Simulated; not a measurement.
## The vacancy V_Cl in SrCl2 (Fm-3m) at charge 0

Wanted: the geometry of V_Cl at charge 0 in SrCl2 (Fm-3m), and the states that it brings. We take a cell of 135 host atoms with 1 Cl taken out.

Main program and level: unnamed code; plane-wave PAW DFT, LDA; relaxation and single points of a defect supercell.

## 1. Starting point

The cell holds 134 atoms: 45 Sr and 89 Cl. Cell: a = 14.429 Å, b = 14.429 Å, c = 24.048 Å, α = 60.0°, β = 60.0°, γ = 60.0°. It derives from SrCl2 (space group Fm-3m). Nearest the centre at fractional (0.250, 0.583, 0.550): Sr84 at 2.95 Å, Sr39 at 2.95 Å, Sr69 at 2.95 Å, Sr81 at 2.95 Å, Cl41 at 3.40 Å, Cl71 at 3.40 Å, Cl26 at 3.40 Å, Cl38 at 3.40 Å.

The host's dielectric constants go in as inputs: 3.02 for the electrons alone, 7.80 with the ions, from a response run on this crystal (DFPT, PBEsol) at that run's own cell.

The cell's shortest repeat is 14.4 Å.

The run is spin-polarised, with the moment locked to 1 μB.

## 2. Relaxing the atoms, LDA

Each atom starts 0.05 Å or so off its site in a random direction: a symmetric start keeps its symmetry, and would miss off-centre moves and Jahn–Teller distortions. Forces are taken at the zone centre alone. The electron count is odd, so at least one spin is unpaired; this run locks the moment at 1 μB.

q0_M1.relax_smeared/input.yaml

```yaml
crystal:
  lattice:
    - [0.0, 3.40095888, 3.40095888]
    - [3.40095888, 0.0, 3.40095888]
    - [3.40095888, 3.40095888, 0.0]
  atoms:
    - { symbol: Sr, position: [0.0, 0.0, 0.0] }
    - { symbol: Cl, position: [0.75, 0.75, 0.75] }
    - { symbol: Cl, position: [0.25, 0.25, 0.25] }
  supercell: [3, 3, 5]
  defects: [{ vacancy: 22 }]
basis:
  ecutwfc: 420
  xc_grid: 2
hamiltonian:
  xc: lda
kpoints:
  mp_grid: { grid: [1, 1, 1] }
magnetization:
  spin_polarized: true
  initial_magnetization: 1
  spin_locking: { lock_magnetization: hard }
scf:
  occupations: { method: fermi_dirac, width: 0.01 }
  max_iter: 80
output:
  forces: true
  charged_corrections: { epsilon: 3.02, static_epsilon: 7.8 }
relax:
  f_tol: 0.01
  max_steps: 80
  random_displacement: { amplitude: 0.05, seed: 7 }
checkpoint:
  write: "../q0_M1.relax_smeared.run"
  compress: false
  write_wavefunctions: true
  write_every: 100000
```

On the command line:

```bash
$ dft run input.yaml --threads 4 --pin off --max-ram 15073MiB --backend cpu --events-out ev --progress --plain --runs-dir out
```

Numbers of over 12 decimals in the logs are rounded to 6 here.

Log:

```text
[... repeated set-up lines and file paths are left out, and long positions are rounded to six places ...]
Engine: dft, aarch64-unknown-linux-gnu
Pseudopotentials: kind: paw
Pseudopotential: Sr, paw, valence charge 10, recommended cutoff 420 eV (normal), Sr.paw
Pseudopotential: Cl, paw, valence charge 7, recommended cutoff 420 eV (normal), Cl.paw
Functional definition: SPW92
  exchange = slater_x
  correlation = pw_c
Crystal: 134 atoms, lattice volume = 3540.354 Å³
Basis set: ecut = 420 eV, 69141 PW (Γ), exchange–correlation on 200×200×324 points (8 copies of the dense FFT grid, shifted against one another)
Bands: 671, of which v1, the nominal top of the filled ones, is band 537 counted from 1 (536 counted from 0)
Symmetry: 1 space group operations
k-points: 1
Non-local potential: Sr, projectors of the file, l = 0: 3, l = 1: 2, l = 2: 2
Non-local potential: Cl, projectors of the file, l = 0: 2, l = 1: 2, l = 2: 2
PAW form: soft (Blöchl's): semilocal exchange-correlation on the pseudo side does not see the compensation charge
PAW frozen core: Sr, regenerated for the run's functional, and the local potential with it (the file was generated under x = pbe(κ = 0.804, μ = 0.219515), c = pbe(β = 0.066725))
PAW frozen core: Cl, regenerated for the run's functional, and the local potential with it (the file was generated under x = pbe(κ = 0.804, μ = 0.219515), c = pbe(β = 0.066725))
PAW one-centre angular grid: Sr, 110 points (default); XC on 64 Gauss nodes
PAW one-centre angular grid: Cl, 110 points (default); XC on 64 Gauss nodes
Initial density: superposition of atomic densities (chi_scale 0.1, normalization cell, long waves kept (reshape's long-wave potential 0.26 eV rms))
Starting moments: Σ|m| = 1 μB on 134 of 134 sites
Initial wavefunctions: pseudopotential atomic-orbital guess
Functional: x = slater, c = lda
SCF iter   1: F=—  HF=-248315.984790 eV  |F-HF|=—  |Δ(HF+E_count)|=         —  Δρ=2.29e-2 (↑2.29e-2 ↓2.29e-2)  dr2=1.46e2  dr2_m=3.18e-2  M=1.000 μB ∫|m|=1.038 μB  β_m=0.30  ethr=3.10e-3  ⟨swp⟩=11.0  Hψ=8120  notcnv=0  defer=40
preconditioner: auto → Resta (q_TF=auto, 2.236 Å⁻¹)  ε∞=4.2  [insulator: Δε(μ)=1.254 eV  Ē_g=9.329 eV  σ=0.010 eV  W_gap=1.00  n_scr=660 (ndim 8)  ℏωp=16.7 eV  f_vac=0.006  D(μ)=0.00/eV (n_scr^D=0)  ε∞_Penn≈4.2]
spin=Collinear: Resta preconditioning applied to the charge; magnetization (m = ρ↑ − ρ↓) channel mixes plain (no charge-response kernel on spin).
SCF iter   2: F=—  HF=-248282.388066 eV  |F-HF|=—  |Δ(HF+E_count)|=    3.36e1  Δρ=1.40e-2 (↑1.39e-2 ↓1.40e-2)  dr2=6.11e1  dr2_m=1.72e-2  M=1.000 μB ∫|m|=1.029 μB  β_m=0.55  ethr=3.10e-3  ⟨swp⟩=4.0  Hψ=2635  notcnv=0  defer=259
SCF iter   3: F=—  HF=-248256.389676 eV  |F-HF|=—  |Δ(HF+E_count)|=    2.60e1  Δρ=3.58e-3 (↑3.55e-3 ↓3.58e-3)  dr2=4.11e0  dr2_m=6.08e-4  M=1.000 μB ∫|m|=1.040 μB  β_m=0.77  ethr=3.10e-3  ⟨swp⟩=5.5  Hψ=3223  notcnv=0  defer=249
SCF iter   4: F=—  HF=-248254.972305 eV  |F-HF|=—  |Δ(HF+E_count)|=    1.42e0  Δρ=1.37e-3 (↑1.37e-3 ↓1.33e-3)  dr2=3.45e-1  dr2_m=9.87e-5  M=1.000 μB ∫|m|=1.091 μB  β_m=0.86  ethr=3.83e-4  ⟨swp⟩=8.0  Hψ=2864  notcnv=0  defer=249
SCF iter   5: F=—  HF=-248254.939338 eV  |F-HF|=—  |Δ(HF+E_count)|=   3.30e-2  Δρ=2.80e-4 (↑2.80e-4 ↓2.65e-4)  dr2=1.74e-2  dr2_m=5.12e-5  M=1.000 μB ∫|m|=1.030 μB  β_m=0.93  ethr=3.21e-5  ⟨swp⟩=5.0  Hψ=2342  notcnv=0  defer=249
SCF iter   6: F=—  HF=-248254.951269 eV  |F-HF|=—  |Δ(HF+E_count)|=   1.19e-2  Δρ=6.33e-5 (↑6.33e-5 ↓5.72e-5)  dr2=6.98e-4  dr2_m=1.58e-5  M=1.000 μB ∫|m|=1.022 μB  β_m=0.96  ethr=1.62e-6  ⟨swp⟩=4.5  Hψ=1680  notcnv=0  defer=249
SCF iter   7: F=—  HF=-248254.953213 eV  |F-HF|=—  |Δ(HF+E_count)|=   1.94e-3  Δρ=2.04e-5 (↑1.92e-5 ↓2.04e-5)  dr2=6.80e-5  dr2_m=4.03e-7  M=1.000 μB ∫|m|=1.020 μB  β_m=0.96  ethr=6.51e-8  ⟨swp⟩=2.0  Hψ=2014  notcnv=0  defer=249
SCF iter   8: F=—  HF=-248254.953239 eV  |F-HF|=—  |Δ(HF+E_count)|=   2.61e-5  Δρ=5.08e-6 (↑5.08e-6 ↓4.63e-6)  dr2=4.07e-6  dr2_m=1.12e-8  M=1.000 μB ∫|m|=1.019 μB  β_m=0.94  ethr=6.34e-9  ⟨swp⟩=2.0  Hψ=1806  notcnv=0  defer=249
SCF iter   9: F=-248254.953240 eV  HF=-248254.953240 eV  |F-HF|=2.82e-8  |Δ(HF+E_count)|=   8.51e-7  Δρ=7.74e-7 (↑7.20e-7 ↓7.74e-7)  dr2=9.35e-8  dr2_m=1.45e-9  M=1.000 μB ∫|m|=1.019 μB  ethr=2.33e-10  ⟨swp⟩=4.0  Hψ=3555  notcnv=0
SCF 1 converged in 9 iterations: F = -248254.953240 eV  dr2 = 9.35e-8
  greatest PAW one-centre occupation: 0.987 electrons in one spin orbital (limit 2), on the Sr atom at site 38 (counted from 0), in its partial waves of l = 0
relax step   1: F+E_penalty+E_count = -248254.95324031 eV  Δ(F+E_penalty+E_count) = +0.000e0 eV  max|allowed force component| = 3.618e-1 eV/Å  Δτ_max = 0.0000 Å  (9 SCF iters, dr2 threshold 2.50e-6 eV, accepted)
[... the SCF cycles and remarks between the steps are left out from here to the last step ...]
relax step   2: F+E_penalty+E_count = -248255.51244236 eV  Δ(F+E_penalty+E_count) = -5.592e-1 eV  max|allowed force component| = 2.632e-1 eV/Å  Δτ_max = 0.1125 Å  (6 SCF iters, dr2 threshold 8.18e-6 eV, accepted)
relax step   3: F+E_penalty+E_count = -248255.66680653 eV  Δ(F+E_penalty+E_count) = -1.544e-1 eV  max|allowed force component| = 1.069e-2 eV/Å  Δτ_max = 0.0545 Å  (6 SCF iters, dr2 threshold 4.33e-6 eV, accepted)
relax step   4: F+E_penalty+E_count = -248255.66680663 eV  Δ(F+E_penalty+E_count) = -1.037e-7 eV  max|allowed force component| = 1.073e-2 eV/Å  Δτ_max = 0.0000 Å  (3 SCF iters, accepted)
SCF iter   1: F=—  HF=-248255.666452 eV  |F-HF|=—  |Δ(HF+E_count)|=         —  Δρ=6.33e-5 (↑6.33e-5 ↓6.32e-5)  dr2=8.74e-4  dr2_m=5.93e-7  M=1.000 μB ∫|m|=1.021 μB  β_m=0.30  ethr=1.21e-6  ⟨swp⟩=5.0  Hψ=2746  notcnv=0  defer=254
SCF iter   2: F=—  HF=-248255.666338 eV  |F-HF|=—  |Δ(HF+E_count)|=   1.13e-4  Δρ=4.17e-5 (↑4.17e-5 ↓4.17e-5)  dr2=3.55e-4  dr2_m=2.67e-7  M=1.000 μB ∫|m|=1.021 μB  β_m=0.55  ethr=8.14e-8  ⟨swp⟩=3.0  Hψ=2463  notcnv=0  defer=254
SCF iter   3: F=—  HF=-248255.666229 eV  |F-HF|=—  |Δ(HF+E_count)|=   1.09e-4  Δρ=9.31e-6 (↑9.31e-6 ↓9.24e-6)  dr2=8.16e-6  dr2_m=4.98e-9  M=1.000 μB ∫|m|=1.021 μB  β_m=0.59  ethr=3.31e-8  ⟨swp⟩=2.0  Hψ=2071  notcnv=0  defer=254
SCF iter   4: F=—  HF=-248255.667456 eV  |F-HF|=—  |Δ(HF+E_count)|=   1.23e-3  Δρ=3.64e-6 (↑3.64e-6 ↓3.62e-6)  dr2=1.40e-6  dr2_m=9.13e-10  M=1.000 μB ∫|m|=1.021 μB  β_m=0.75  ethr=7.61e-10  ⟨swp⟩=2.5  Hψ=2255  notcnv=0  defer=254
SCF iter   5: F=-248255.667455 eV  HF=-248255.667455 eV  |F-HF|=1.45e-8  |Δ(HF+E_count)|=   2.04e-7  Δρ=5.88e-7 (↑5.88e-7 ↓5.86e-7)  dr2=5.63e-8  dr2_m=9.35e-11  M=1.000 μB ∫|m|=1.021 μB  ethr=9.32e-12  ⟨swp⟩=2.5  Hψ=4520  notcnv=0
SCF 5 converged in 5 iterations: F = -248255.667455 eV  dr2 = 5.63e-8
relax step   5: F+E_penalty+E_count = -248255.66745544 eV  Δ(F+E_penalty+E_count) = -6.488e-4 eV  max|allowed force component| = 2.505e-3 eV/Å  Δτ_max = 0.0044 Å  (5 SCF iters, accepted)
NSCF: frozen V_eff on 1 k-points
the band table was solved once a step of the walk had ended and its energy, with any forces and stress, was formed, with the checks that follow a solve (5650 applications of the Hamiltonian). They found nothing against the state; [...]
SCF converged after 5 iterations
Magnetization: 1.0000 μB (537.0000 up, 536.0000 down)
Absolute magnetization: 1.0198 μB (∫|ρ↑−ρ↓|, with the PAW one-centre terms)
Spin contamination: 0.0007 ħ² per cell (⟨S²⟩ above its minimum at these occupations)
Per-site moments (μB) at R_I (Å): [(3.6339749744599967e-5, 1.214792), (2.4026735522294973e-5, 1.214751), (3.577381919918485e-5, 1.214700), [... 131 left out ...]
Free energy (F): -248255.667455 eV
Harris-Foulkes:  -248255.667455 eV  (|F-HF|=1.45e-8)
Internal energy: -248255.667455 eV  (E = F + TS)
E sigma→0 (E₀):  -248255.667455 eV
Fermi energy:    8.055667 (↑ 8.290310, ↓ 5.870632) eV
--- Per-component energies (eV) ---
  E_band       = -6135.468546
  E_kinetic    = 25479.281032
  E_local      = -51584.427002  (includes V_loc(G=0)·N_el)
  E_nonlocal   = 11964.862506
  E_hartree    = 13990.304262
  E_xc         = -17213.422280
  E_vxc        = -18177.148025  (∫ρ·V_xc dr)
  E_paw        = -172521.616689  (= ΣΔE_a)
  E_vpaw       = -1798.654452  (= ΣTr[D̂ρ^β])
  E_aug_tail   = 0.008796  (compensation charges beyond the density's cutoff)
  E_ewald      = -58400.847939
  E_core_change = 30.189858  (= ΣΔE_core)
  E_smearing   = -0.000000  (= −TS)
  E_closure    = 0.000000  (closes the sum)
  Σ components = -248255.667455   (vs F -248255.667455, Δ=0.00e0)
--- Forces (eV/Å), atoms counted from 1 ---
  atom   1  Sr     0.00180127     0.00101428    -0.00120047
  atom   2  Cl    -0.00023384    -0.00002078     0.00017660
  [... 23 atoms left out ...]
  atom  26  Cl    -0.00022288     0.00102547    -0.00030311
  [... 11 atoms left out ...]
  atom  38  Cl     0.00066913     0.00036315    -0.00041559
  atom  39  Sr    -0.00123576     0.00003621     0.00211053
  [... 1 atom left out ...]
  atom  41  Cl     0.00097510     0.00049401    -0.00052988
  [... 26 atoms left out ...]
  atom  68  Cl     0.00172827     0.00169872    -0.00069279
  atom  69  Sr    -0.00076124    -0.00178916     0.00082658
  [... 1 atom left out ...]
  atom  71  Cl    -0.00070555    -0.00011113    -0.00046996
  [... 9 atoms left out ...]
  atom  81  Sr    -0.00121036    -0.00105382     0.00128779
  [... 1 atom left out ...]
  atom  83  Cl     0.00002545     0.00139968    -0.00069409
  atom  84  Sr    -0.00088969    -0.00250619     0.00051415
  [... 50 atoms left out ...]
  max |Σ_I F_I| component: 1.42e-4 eV/Å
--- Band table (eV) ---
  k-point 0 ↑: bands = ["-28.9545", "-28.9534", "-28.9527", "-28.9525", [... 663 left out ...] "10.9875", "11.0113", "11.0137", "11.0389"]
  k-point 0 ↓: bands = ["-28.9539", "-28.9529", "-28.9522", "-28.9520", [... 663 left out ...] "11.0009", "11.0435", "11.0453", "11.0637"]
--- Relaxed structure (5 steps of the walk, 5 accepted, 0 SCFs on fresh bases) ---
  F+E_penalty+E_count = -248255.66745544 eV   max|allowed force component| = 2.505e-3 eV/Å
  atoms:
    - { symbol: Sr, position: [-0.000121, 0.000225, 1.561522708713062e-5] }
    - { symbol: Cl, position: [0.249945, 0.250095, 0.150072] }
    [... 23 atoms left out ...]
    - { symbol: Cl, position: [0.085937, 0.419504, 0.648426] }
    [... 11 atoms left out ...]
    - { symbol: Cl, position: [0.086015, 0.747318, 0.451740] }
    - { symbol: Sr, position: [1.40576415730842e-5, 0.666697, 0.600079] }
    [... 1 atom left out ...]
    - { symbol: Cl, position: [0.086014, 0.747368, 0.648414] }
    [... 26 atoms left out ...]
    - { symbol: Cl, position: [0.413826, 0.419546, 0.451691] }
    - { symbol: Sr, position: [0.333172, 0.333662, 0.600063] }
    [... 1 atom left out ...]
    - { symbol: Cl, position: [0.413936, 0.419472, 0.648466] }
    [... 9 atoms left out ...]
    - { symbol: Sr, position: [0.333227, 0.666762, 0.400105] }
    [... 1 atom left out ...]
    - { symbol: Cl, position: [0.413783, 0.747378, 0.451735] }
    - { symbol: Sr, position: [0.333219, 0.666673, 0.600090] }
    [... 50 atoms left out ...]
```

Run time: 8.6 min. Hardware: 4 threads of Arm Neoverse V2, shared host; peak memory 11 GiB.

Step by step:

```tsv
step	energy less that of the first step (eV)	largest force component (eV/Å)
1	0.0000	0.3618
2	-0.5592	0.2632
3	-0.7136	0.0107
4	-0.7136	0.0107
5	-0.7142	0.0025
```

The atoms that moved most (Å, from the sites as typed, ahead of the random displacement, the mean shift of all atoms taken out):

```tsv
atom	dx	dy	dz	length
Cl83	0.001	0.000	-0.057	0.057
Cl38	0.000	0.057	0.000	0.057
Cl41	-0.056	0.000	0.000	0.056
Cl68	0.056	-0.001	0.000	0.056
Cl26	0.000	-0.001	0.055	0.055
Cl71	0.000	-0.054	0.000	0.054
Cl130	-0.020	-0.001	0.001	0.020
Cl124	0.001	0.019	-0.001	0.019
```

The largest force component ends at 0.0025 eV/Å, within the tolerance of 0.01 eV/Å. The energy fell by 0.71 eV, counted from the randomly displaced start.

Neighbours of the ideal centre at the end:

```tsv
atom	distance (Å)
Sr69	2.941
Sr81	2.943
Sr39	2.945
Sr84	2.946
Cl68	3.343
Cl38	3.344
Cl83	3.345
Cl26	3.345
Cl71	3.347
Cl41	3.347
```

(Part 1 of 2 ends here.)

[Logs are printed without paths, hosts, clocks, repeated set-up lines and the standing remarks that a program may print on its own settings, such as how far it seeks lower states.]

[Hosts, paths, dates, database ids (printed as entryN), source tags and the programs' standing remarks are cut or masked in the printed files.]

[A defect's name tells the site on which it was built; relaxed atoms can leave that site.]

[For some hosts the program warned that the k-mesh of the response run may be too coarse for force constants and the static dielectric constant; such warnings are not shown here.]
